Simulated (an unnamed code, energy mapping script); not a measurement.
# TiClO: energy mapping under PBE+U (3 eV), part 2 of 3

How strongly do the moments of TiClO couple under PBE+U (3 eV)? The plan is to run several orders and fit a Heisenberg model.

PBE with U = 3 eV on Ti d, ortho-atomic projectors; plane waves, U on orthogonalised atomic orbitals unless named otherwise, collinear spin, no spin–orbit coupling.

So far. Step 4 (Parallel start in cell A (6 atoms)): The run ends ferromagnetic.

The database entry behind the starting cell differs from later determinations by our own check (old inner coordinates), so it need not match the best structure at ambient conditions.

## Step 5: Run 2 (compensated +−; cell A, 6 atoms)

This order reverses 4 of the 4 neighbours at 3.21 Å, 0 of the 2 neighbours at 3.38 Å and 0 of the 2 neighbours at 3.79 Å, counted for an average magnetic atom.

File input.yaml:

```yaml
crystal:
  lattice:
    - [3.38, 0.0, 0.0]
    - [0.0, 3.79, 0.0]
    - [0.0, 0.0, 8.03]
  atoms:
    - { symbol: Ti, position: [0.0, 0.5, 0.122], spin: 1.0 }
    - { symbol: Ti, position: [0.5, 0.0, 0.878], spin: -1.0 }
    - { symbol: Cl, position: [0.5, 0.5, 0.32] }
    - { symbol: Cl, position: [0.0, 0.0, 0.68] }
    - { symbol: O, position: [0.5, 0.5, 0.935] }
    - { symbol: O, position: [0.0, 0.0, 0.065] }
magnetization:
  spin_polarized: true
kpoints:
  mp_grid: { grid: [8, 7, 4] }
hamiltonian:
  xc: pbe
  hubbard:
    sites:
      - { species: Ti, l: d, u_eff: 3.0 }
      - { site: 0, l: d, u_eff: 3.0, starting_ns: [{ spin: up, occupation_matrix: ti1_major }, { spin: down, occupation_matrix: ti1_minor }] }
      - { site: 1, l: d, u_eff: 3.0, starting_ns: [{ spin: up, occupation_matrix: ti2_minor }, { spin: down, occupation_matrix: ti2_major }] }
    projectors: ortho-atomic
    occupation_matrices:
      ti1_major:
        matrix:
          - [0.83, 0.0, 0.0, -0.299, 0.0]
          - [0.0, 0.206, 0.0, 0.0, 0.0]
          - [0.0, 0.0, 0.13, 0.0, 0.0]
          - [-0.299, 0.0, 0.0, 0.416, 0.0]
          - [0.0, 0.0, 0.0, 0.0, 0.117]
      ti1_minor:
        matrix:
          - [0.093, 0.0, 0.0, 0.067, 0.0]
          - [0.0, 0.192, 0.0, 0.0, 0.0]
          - [0.0, 0.0, 0.114, 0.0, 0.0]
          - [0.067, 0.0, 0.0, 0.196, 0.0]
          - [0.0, 0.0, 0.0, 0.0, 0.105]
      ti2_major:
        matrix:
          - [0.83, 0.0, 0.0, -0.299, 0.0]
          - [0.0, 0.206, 0.0, 0.0, 0.0]
          - [0.0, 0.0, 0.13, 0.0, 0.0]
          - [-0.299, 0.0, 0.0, 0.416, 0.0]
          - [0.0, 0.0, 0.0, 0.0, 0.117]
      ti2_minor:
        matrix:
          - [0.093, 0.0, 0.0, 0.067, 0.0]
          - [0.0, 0.192, 0.0, 0.0, 0.0]
          - [0.0, 0.0, 0.114, 0.0, 0.0]
          - [0.067, 0.0, 0.0, 0.196, 0.0]
          - [0.0, 0.0, 0.0, 0.0, 0.105]
scf:
  occupations: { method: fermi_dirac, width: 0.05 }
output:
  eigenvalues: true
  write_density: true
  write_potential: true
  elf: true
  volumetric_format: npy
```

Command:

```console
$ dft run input.yaml --threads 4 --pin off --max-ram 14336MiB --backend cpu --events-out ev --progress --plain --runs-dir out
```

Numbers of over 12 decimals in the logs are rounded to 6 here.

Output:

```text
[...]
Crystal: 6 atoms, lattice volume = 102.866 Å³
Basis set: ecut = 420 eV, 2029 PW (Γ)
Bands: 32, of which v1, the nominal top of the filled ones, is band 25 counted from 1 (24 counted from 0)
Symmetry: 4 space group operations
[...]
k-points: 60 of 224 (time reversal used)
[...]
Starting moments: Σ|m| = 2 μB on 2 of 6 sites
Starting magnetic order: antiferromagnet; an inversion exchanges its spin sublattices: spin-degenerate at every k-point
[...]
SCF iter   1: F=—  HF=-8302.378454 eV  |F-HF|=—  |Δ(HF+E_count)|=         —  Δρ=5.95e-2 (↑5.95e-2 ↓5.95e-2)  dr2=4.06e1  dr2_m=3.94e-1  M=0.000 μB ∫|m|=2.483 μB  β_m=1.00  ethr=3.10e-3  ⟨swp⟩=6.8  Hψ=17132  notcnv=0
[...]
SCF iter  14: F=-8297.912617 eV  HF=-8297.912617 eV  |F-HF|=3.69e-9  |Δ(HF+E_count)|=   9.46e-8  Δρ=9.42e-7 (↑9.42e-7 ↓9.14e-7)  dr2=2.04e-9  dr2_m=4.08e-10  M=0.000 μB ∫|m|=2.158 μB  ethr=1.37e-10  ⟨swp⟩=1.0  Hψ=10836  notcnv=0
SCF 1 converged in 14 iterations: F = -8297.912617 eV  dr2 = 2.04e-9
[...]
SCF converged after 14 iterations
Magnetization: 0.0000 μB (25.0000 up, 25.0000 down)
Absolute magnetization: 2.1365 μB (∫|ρ↑−ρ↓|, with the PAW one-centre terms)
[...]
Per-site moments (μB) at R_I (Å): [(0.677581, 0.804166), (-0.677582, 0.804166), (0.00433671, 0.957143), (-0.00433657, 0.957143), (0.030096, 0.804166), (-0.030096, 0.804166)]
Free energy (F): -8297.912617 eV
[...]
Internal energy: -8297.912617 eV  (E = F + TS)
E sigma→0 (E₀):  -8297.912617 eV
Fermi energy:    7.675427 eV
[...]
--- Specified on-site occupations, and those of the state reported ---
  electrons in the specified blocks: 4.7980 specified, 4.7990 found
[...]
--- Band table (eV; the first three rows and the last of 120) ---
  k-point 0 ↑: bands = [... 21 lower, 3.9974, 4.2315, 4.5870, 5.9375, 8.6746, 9.6649, 9.8937, 10.0634, ... 3 higher]
  k-point 1 ↑: bands = [... 21 lower, 4.0036, 4.0257, 4.5697, 5.9515, 8.6748, 9.6647, 9.8875, 10.0567, ... 3 higher]
  k-point 2 ↑: bands = [... 21 lower, 3.9812, 4.0108, 4.5515, 5.9642, 8.6749, 9.6645, 9.8854, 10.0500, ... 3 higher]
  k-point 59 ↓: bands = [... 21 lower, 3.2642, 3.8756, 3.9206, 6.5695, 9.1201, 9.5310, 9.7616, 10.2573, ... 3 higher]
Occupation matrices written to <dir>
```

It took 16 s on 4 threads of Arm Neoverse V2, shared host; peak memory 0.63 GiB; 62 s of CPU time.

Spin moment in the sphere by atom:

| atom | spin moment in the sphere (μB) |
| --- | --- |
| Ti1 | 0.678 |
| Ti2 | -0.678 |
| Cl3 | 0.004 |
| Cl4 | -0.004 |
| O5 | 0.030 |
| O6 | -0.030 |

The run ends antiferromagnetic, 0.48 meV a magnetic atom below the parallel order of its cell.

Spin density in the ac plane at fractional y = 0.000, with atoms of Ti and Cl and O within 0.2 Å of it.

Ten even steps from '_' (-0.82 e/Å³) to '@' (0.02 e/Å³), each cell a mean:
```
@@@@@@@@@@@@@@**::::**@@@@@@@@@@@@
@@@@@@@@%%####==____==####%%@@@@@@
@@@@@@%%**--....____....--**%%@@@@
@@@@@@%%##**++==____==++**##%%@@@@
@@@@@@@@@@@@@@**....**@@@@@@@@@@@@
@@@@@@@@@@@@@@%%****%%@@@@@@@@@@@@
@@@@@@@@@@@@@@@@%%%%@@@@@@@@@@@@@@
@@@@@@@@@@@@@@@@@@@@@@@@@@@@@@@@@@
@@@@@@@@@@@@@@@@@@@@@@@@@@@@@@@@@@
@@@@@@@@@@@@@@@@@@@@@@@@@@@@@@@@@@
@@@@@@@@@@@@@@@@@@@@@@@@@@@@@@@@@@
@@@@@@@@@@@@@@@@@@@@@@@@@@@@@@@@@@
@@@@@@@@@@@@@@@@@@@@@@@@@@@@@@@@@@
@@@@@@@@@@@@@@@@@@@@@@@@@@@@@@@@@@
@@@@@@@@@@@@@@@@@@@@@@@@@@@@@@@@@@
@@@@@@@@@@@@@@@@@@@@@@@@@@@@@@@@@@
@@@@@@@@@@@@@@@@@@@@@@@@@@@@@@@@@@
@@@@@@@@@@@@@@@@@@@@@@@@@@@@@@@@@@
@@@@@@@@@@@@@@@@@@@@@@@@@@@@@@@@@@
@@@@@@@@@@@@@@@@@@@@@@@@@@@@@@@@@@
@@@@@@@@@@@@@@@@@@@@@@@@@@@@@@@@@@
@@@@@@@@@@@@@@@@@@@@@@@@@@@@@@@@@@
@@@@@@@@@@@@@@@@@@@@@@@@@@@@@@@@@@
@@@@@@@@@@@@@@%%%%%%%%@@@@@@@@@@@@
```
Columns run along a (3.4 Å), rows up along c (8.0 Å). Atoms in or near the plane, at fractional coordinates: Ti at (0.50, 0.88), Cl at (0.00, 0.68), O at (0.00, 0.07).

ELF in the ac plane at fractional y = 0.000, with atoms of Ti and Cl and O within 0.2 Å of it. It is the smooth field of the valence electrons, not physical close to the nuclei.

Ten even steps from '_' (0.00) to '@' (0.89), each cell a mean:
```
%%##**==....::**%%%%**::....==**##
----::..::==****++++****==::..::--
........++%%%%--____--%%%%++......
====--::--++**++----++**++--::--==
%%%%##++--..--**####**--..--++##%%
%%%%@@@@##==::::====::::==##@@@@%%
++**%%@@@@%%++::....::++%%@@@@%%**
::==##@@@@%%**::....::**%%@@@@##==
##%%@@@@@@%%**::____::**%%@@@@@@%%
@@@@@@@@%%##==..____..==##%%@@@@@@
@@@@@@%%##==::________::==##%%@@@@
##****==::..____________..::==****
::::..________________________..::
__________________________________
__________________________________
__________________________________
__________________________________
..________________________________
====--::____________________::--==
%%%%##++--..____________..--++##%%
@@@@@@%%**==..________..==**%%@@@@
++**%%@@%%**::________::**%%@@%%**
--++%%@@%%++::........::++%%@@%%++
%%%%@@@@**::....----....::**@@@@%%
```
Columns run along a (3.4 Å), rows up along c (8.0 Å). Atoms in or near the plane, at fractional coordinates: Ti at (0.50, 0.88), Cl at (0.00, 0.68), O at (0.00, 0.07).

## Step 6: Order 3: parallel, cell B of 12 atoms

The parallel order again, as the reference for this cell.

File input.yaml:

```yaml
crystal:
  lattice:
    - [0.0, 3.79, 0.0]
    - [6.76, 0.0, 0.0]
    - [-3.38, 0.0, -8.03]
  atoms:
    - { symbol: Ti, position: [0.5, 0.939, 0.878], spin: 1.0 }
    - { symbol: Ti, position: [0.5, 0.439, 0.878], spin: 1.0 }
    - { symbol: Ti, position: [0.0, 0.811, 0.122], spin: 1.0 }
    - { symbol: Ti, position: [0.0, 0.311, 0.122], spin: 1.0 }
    - { symbol: Cl, position: [0.5, 0.09, 0.68] }
    - { symbol: Cl, position: [0.5, 0.59, 0.68] }
    - { symbol: Cl, position: [0.0, 0.66, 0.32] }
    - { symbol: Cl, position: [0.0, 0.16, 0.32] }
    - { symbol: O, position: [0.5, 0.7825, 0.065] }
    - { symbol: O, position: [0.5, 0.2825, 0.065] }
    - { symbol: O, position: [0.0, 0.9675, 0.935] }
    - { symbol: O, position: [0.0, 0.4675, 0.935] }
magnetization:
  spin_polarized: true
kpoints:
  mp_grid: { grid: [7, 4, 4] }
hamiltonian:
  xc: pbe
  hubbard:
    sites:
      - { species: Ti, l: d, u_eff: 3.0 }
      - { site: 0, l: d, u_eff: 3.0, starting_ns: [{ spin: up, occupation_matrix: ti1_major }, { spin: down, occupation_matrix: ti1_minor }] }
      - { site: 1, l: d, u_eff: 3.0, starting_ns: [{ spin: up, occupation_matrix: ti1_major }, { spin: down, occupation_matrix: ti1_minor }] }
      - { site: 2, l: d, u_eff: 3.0, starting_ns: [{ spin: up, occupation_matrix: ti2_major }, { spin: down, occupation_matrix: ti2_minor }] }
      - { site: 3, l: d, u_eff: 3.0, starting_ns: [{ spin: up, occupation_matrix: ti2_major }, { spin: down, occupation_matrix: ti2_minor }] }
    projectors: ortho-atomic
    occupation_matrices:
      ti1_major:
        matrix:
          - [0.83, 0.0, 0.0, -0.299, 0.0]
          - [0.0, 0.206, 0.0, 0.0, 0.0]
          - [0.0, 0.0, 0.13, 0.0, 0.0]
          - [-0.299, 0.0, 0.0, 0.416, 0.0]
          - [0.0, 0.0, 0.0, 0.0, 0.117]
      ti1_minor:
        matrix:
          - [0.093, 0.0, 0.0, 0.067, 0.0]
          - [0.0, 0.192, 0.0, 0.0, 0.0]
          - [0.0, 0.0, 0.114, 0.0, 0.0]
          - [0.067, 0.0, 0.0, 0.196, 0.0]
          - [0.0, 0.0, 0.0, 0.0, 0.105]
      ti2_major:
        matrix:
          - [0.83, 0.0, 0.0, -0.299, 0.0]
          - [0.0, 0.206, 0.0, 0.0, 0.0]
          - [0.0, 0.0, 0.13, 0.0, 0.0]
          - [-0.299, 0.0, 0.0, 0.416, 0.0]
          - [0.0, 0.0, 0.0, 0.0, 0.117]
      ti2_minor:
        matrix:
          - [0.093, 0.0, 0.0, 0.067, 0.0]
          - [0.0, 0.192, 0.0, 0.0, 0.0]
          - [0.0, 0.0, 0.114, 0.0, 0.0]
          - [0.067, 0.0, 0.0, 0.196, 0.0]
          - [0.0, 0.0, 0.0, 0.0, 0.105]
scf:
  occupations: { method: fermi_dirac, width: 0.05 }
output:
  eigenvalues: true
```

Output:

```text
[...]
Crystal: 12 atoms, lattice volume = 205.732 Å³
Basis set: ecut = 420 eV, 4021 PW (Γ)
Bands: 64, of which v1, the nominal top of the filled ones, is band 50 counted from 1 (49 counted from 0)
Symmetry: 16 space group operations
[...]
k-points: 28 of 112
[...]
Starting moments: Σ|m| = 4 μB on 4 of 12 sites
[...]
k-point 0 ↑: bands = [... 46 lower, 4.2041, 4.5951, 5.9310, 5.9390, 6.5942, 6.5942, 8.4954, 8.8658, ... 10 higher]
  k-point 1 ↑: bands = [... 46 lower, 4.1923, 4.5781, 5.9293, 5.9720, 6.5961, 6.5961, 8.4956, 8.8596, ... 10 higher]
  k-point 2 ↑: bands = [... 46 lower, 4.1922, 4.5603, 5.9351, 5.9935, 6.5981, 6.5981, 8.4957, 8.8536, ... 10 higher]
  k-point 27 ↓: bands = [... 46 lower, 3.9710, 4.0822, 9.7932, 9.8168, 9.8283, 9.8728, 10.1353, 10.1688, ... 10 higher]
Occupation matrices written to <dir>
[key lines of the parts left out:]
SCF converged after 14 iterations
Magnetization: 4.0000 μB (52.0000 up, 48.0000 down)
Free energy (F): -16595.823269 eV
Fermi energy:    7.612264 eV
```

Run time: 20 s. Hardware: 4 threads; peak memory 1.1 GiB; 76 s of CPU time.

The run ends ferromagnetic. For each magnetic atom its energy differs from the parallel run of the first cell by 0.01 meV, an error that one common reference would have brought in.

## Step 7: Compensated +−+− start in cell B (12 atoms)

This order reverses 2 of the 4 neighbours at 3.21 Å, 2 of the 2 neighbours at 3.38 Å and 0 of the 2 neighbours at 3.79 Å, counted for an average magnetic atom.

input.yaml, as its differences from that of step 6:

```diff
@@ -7,5 +7,5 @@
     - { symbol: Ti, position: [0.5, 0.939, 0.878], spin: 1.0 }
-    - { symbol: Ti, position: [0.5, 0.439, 0.878], spin: 1.0 }
+    - { symbol: Ti, position: [0.5, 0.439, 0.878], spin: -1.0 }
     - { symbol: Ti, position: [0.0, 0.811, 0.122], spin: 1.0 }
-    - { symbol: Ti, position: [0.0, 0.311, 0.122], spin: 1.0 }
+    - { symbol: Ti, position: [0.0, 0.311, 0.122], spin: -1.0 }
     - { symbol: Cl, position: [0.5, 0.09, 0.68] }
@@ -28,5 +28,5 @@
       - { site: 0, l: d, u_eff: 3.0, starting_ns: [{ spin: up, occupation_matrix: ti1_major }, { spin: down, occupation_matrix: ti1_minor }] }
-      - { site: 1, l: d, u_eff: 3.0, starting_ns: [{ spin: up, occupation_matrix: ti1_major }, { spin: down, occupation_matrix: ti1_minor }] }
+      - { site: 1, l: d, u_eff: 3.0, starting_ns: [{ spin: up, occupation_matrix: ti1_minor }, { spin: down, occupation_matrix: ti1_major }] }
       - { site: 2, l: d, u_eff: 3.0, starting_ns: [{ spin: up, occupation_matrix: ti2_major }, { spin: down, occupation_matrix: ti2_minor }] }
-      - { site: 3, l: d, u_eff: 3.0, starting_ns: [{ spin: up, occupation_matrix: ti2_major }, { spin: down, occupation_matrix: ti2_minor }] }
+      - { site: 3, l: d, u_eff: 3.0, starting_ns: [{ spin: up, occupation_matrix: ti2_minor }, { spin: down, occupation_matrix: ti2_major }] }
     projectors: ortho-atomic
```

Output:

```text
[...]
Crystal: 12 atoms, lattice volume = 205.732 Å³
Basis set: ecut = 420 eV, 4021 PW (Γ)
Bands: 64, of which v1, the nominal top of the filled ones, is band 50 counted from 1 (49 counted from 0)
Symmetry: 4 space group operations
[...]
k-points: 40 of 112
[...]
Starting moments: Σ|m| = 4 μB on 4 of 12 sites
[...]
k-point 0 ↑: bands = [... 46 lower, 4.2261, 4.5767, 6.2132, 6.2469, 8.5840, 8.9469, 9.1893, 9.5870, ... 10 higher]
  k-point 1 ↑: bands = [... 46 lower, 4.1998, 4.5590, 6.2085, 6.2690, 8.5834, 8.9420, 9.1825, 9.5823, ... 10 higher]
  k-point 2 ↑: bands = [... 46 lower, 4.1998, 4.5406, 6.2096, 6.2840, 8.5828, 8.9371, 9.1760, 9.5782, ... 10 higher]
  k-point 39 ↓: bands = [... 46 lower, 3.9939, 4.0313, 6.3905, 6.4002, 9.3640, 9.3931, 9.6456, 9.6787, ... 10 higher]
Occupation matrices written to <dir>
[key lines of the parts left out:]
SCF converged after 14 iterations
Magnetization: 0.0000 μB (50.0000 up, 50.0000 down)
Free energy (F): -16595.914897 eV
Fermi energy:    7.563403 eV
```

Wall time 15 s (4 threads); peak memory 1.2 GiB.

The run ends antiferromagnetic, 22.91 meV a magnetic atom below the parallel order of its cell.

## Step 8: Uncompensated +++− start in cell B (12 atoms)

This order reverses 2 of the 4 neighbours at 3.21 Å, 1 of the 2 neighbours at 3.38 Å and 0 of the 2 neighbours at 3.79 Å, counted for an average magnetic atom.

input.yaml, as its differences from that of step 7:

```diff
@@ -7,3 +7,3 @@
     - { symbol: Ti, position: [0.5, 0.939, 0.878], spin: 1.0 }
-    - { symbol: Ti, position: [0.5, 0.439, 0.878], spin: -1.0 }
+    - { symbol: Ti, position: [0.5, 0.439, 0.878], spin: 1.0 }
     - { symbol: Ti, position: [0.0, 0.811, 0.122], spin: 1.0 }
@@ -28,3 +28,3 @@
       - { site: 0, l: d, u_eff: 3.0, starting_ns: [{ spin: up, occupation_matrix: ti1_major }, { spin: down, occupation_matrix: ti1_minor }] }
-      - { site: 1, l: d, u_eff: 3.0, starting_ns: [{ spin: up, occupation_matrix: ti1_minor }, { spin: down, occupation_matrix: ti1_major }] }
+      - { site: 1, l: d, u_eff: 3.0, starting_ns: [{ spin: up, occupation_matrix: ti1_major }, { spin: down, occupation_matrix: ti1_minor }] }
       - { site: 2, l: d, u_eff: 3.0, starting_ns: [{ spin: up, occupation_matrix: ti2_major }, { spin: down, occupation_matrix: ti2_minor }] }
```

Output:

```text
[...]
Crystal: 12 atoms, lattice volume = 205.732 Å³
Basis set: ecut = 420 eV, 4021 PW (Γ)
Bands: 64, of which v1, the nominal top of the filled ones, is band 50 counted from 1 (49 counted from 0)
Symmetry: 4 space group operations
[...]
k-points: 28 of 112 (time reversal used)
[...]
Starting moments: Σ|m| = 4 μB on 4 of 12 sites
[...]
k-point 0 ↑: bands = [... 46 lower, 4.2154, 4.5865, 5.9332, 6.2335, 6.5895, 8.5411, 8.8654, 9.0075, ... 10 higher]
  k-point 1 ↑: bands = [... 46 lower, 4.1992, 4.5692, 5.9459, 6.2447, 6.5914, 8.5410, 8.8603, 9.0015, ... 10 higher]
  k-point 2 ↑: bands = [... 46 lower, 4.1992, 4.5511, 5.9574, 6.2546, 6.5934, 8.5408, 8.8553, 8.9956, ... 10 higher]
  k-point 27 ↓: bands = [... 46 lower, 3.9630, 4.0722, 6.4006, 9.3681, 9.6603, 9.7889, 9.8352, 9.9009, ... 10 higher]
Occupation matrices written to <dir>
[key lines of the parts left out:]
SCF converged after 16 iterations
Magnetization: 2.0000 μB (51.0000 up, 49.0000 down)
Free energy (F): -16595.869674 eV
Fermi energy:    7.610352 eV
```

It took 34 s on 4 threads; peak memory 1 GiB.

The run ends ferrimagnetic, 11.60 meV a magnetic atom below the parallel order of its cell.

[end of part 2 of 3]

[Logs and program files are shortened in this print: banners, set-up blocks, solver, clock and traceback lines can be left out without a mark of their own.]

[Logs are printed without paths, hosts, clocks, repeated set-up lines and the standing remarks that a program may print on its own settings, such as how far it seeks lower states.]

[Hosts, paths, dates, database ids (printed as entryN), source tags and the programs' standing remarks are cut or masked in the printed files.]

[Where a cell is said to come from a database of computed structures, the database is the Materials Project.]
